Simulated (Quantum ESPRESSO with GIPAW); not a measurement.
# Working through the 19F shielding tensor of KSb4F13

A GIPAW calculation (PBEsol, plane-wave PAW, Quantum ESPRESSO with GIPAW in a patched development version; no macroscopic shape term) gives this shielding tensor, in ppm and Cartesian axes, for one F site of KSb4F13 (atom 15; bound to SbK; site symmetry 1):

```
    151.86      -38.03      -11.06
    -36.58      181.00       72.11
    -20.23       77.28      177.48
```

The cell is the I-4 form of a database entry, atoms relaxed, static and at 0 K, with no spin-orbit coupling beside its heavy atoms.

**Task.** Find the isotropic shielding, the principal values, span and skew, and the reduced anisotropy and asymmetry.

1. The isotropic value is a third of the trace: (151.86 + 181.00 + 177.48) / 3 = 170.1 ppm.

2. Line positions depend to first order on the symmetric part alone, (σ + σᵀ)/2. The antisymmetric part, at most 4.6 ppm here, drops out. Less the isotropic value, the symmetric part is

```
    -18.25      -37.30      -15.64
    -37.30       10.89       74.69
    -15.64       74.69        7.37
```

3. For this traceless matrix D, let p = tr(D²)/6 = 2490 and q = det(D)/2 = 87325. With φ = arccos(q / p^(3/2)) / 3 = 15.11°, the eigenvalues are 2√p cos(φ + 120°·m): 96.3, -25.6 and -70.7. So σ11 = 99.4, σ22 = 144.5 and σ33 = 266.5 ppm.

4. Span Ω = σ33 − σ11 = 167.0 ppm. Skew κ = 3(σ_iso − σ22)/Ω = 0.46.

5. In the Haeberlen order, zz is the value farthest from σ_iso (266.5), yy the nearest (144.5). The reduced anisotropy is σ_zz − σ_iso = 96.3 ppm and η = (σ_yy − σ_xx)/(σ_zz − σ_iso) = 0.47.

6. From the shielding alone, a static powder pattern of a rigid site is 167.0 ppm wide, with its peak 122.0 ppm from the most shielded edge; dipolar couplings among these abundant spins would blur it.

Wall times in the study that this comes from, which may hold more runs than are used here (PBEsol, KSb4F13, 18 atoms, k-mesh 4×4×4, cutoff 55 Ry), all on 4 MPI ranks of Intel Xeon 6975P-C (Granite Rapids), shared host:

| program | run | wall time |
| --- | --- | --- |
| Quantum ESPRESSO's pw.x | SCF | 4.3 min |
| Quantum ESPRESSO's gipaw.x | NMR shieldings | 46 min |

Each time is that of one step. Some steps read the files of earlier runs, which need not all be listed here.

[Banner, clock, file and message-heading lines were taken out of the pw.x and gipaw.x logs.]

[Logs are printed without paths, hosts, clocks, repeated set-up lines and the standing remarks that a program may print on its own settings, such as how far it seeks lower states.]

[Hosts, paths, dates, database ids (printed as entryN), source tags and the programs' standing remarks are cut or masked in the printed files.]

[This study's Quantum ESPRESSO runs used a patched development version (8.0dev).]
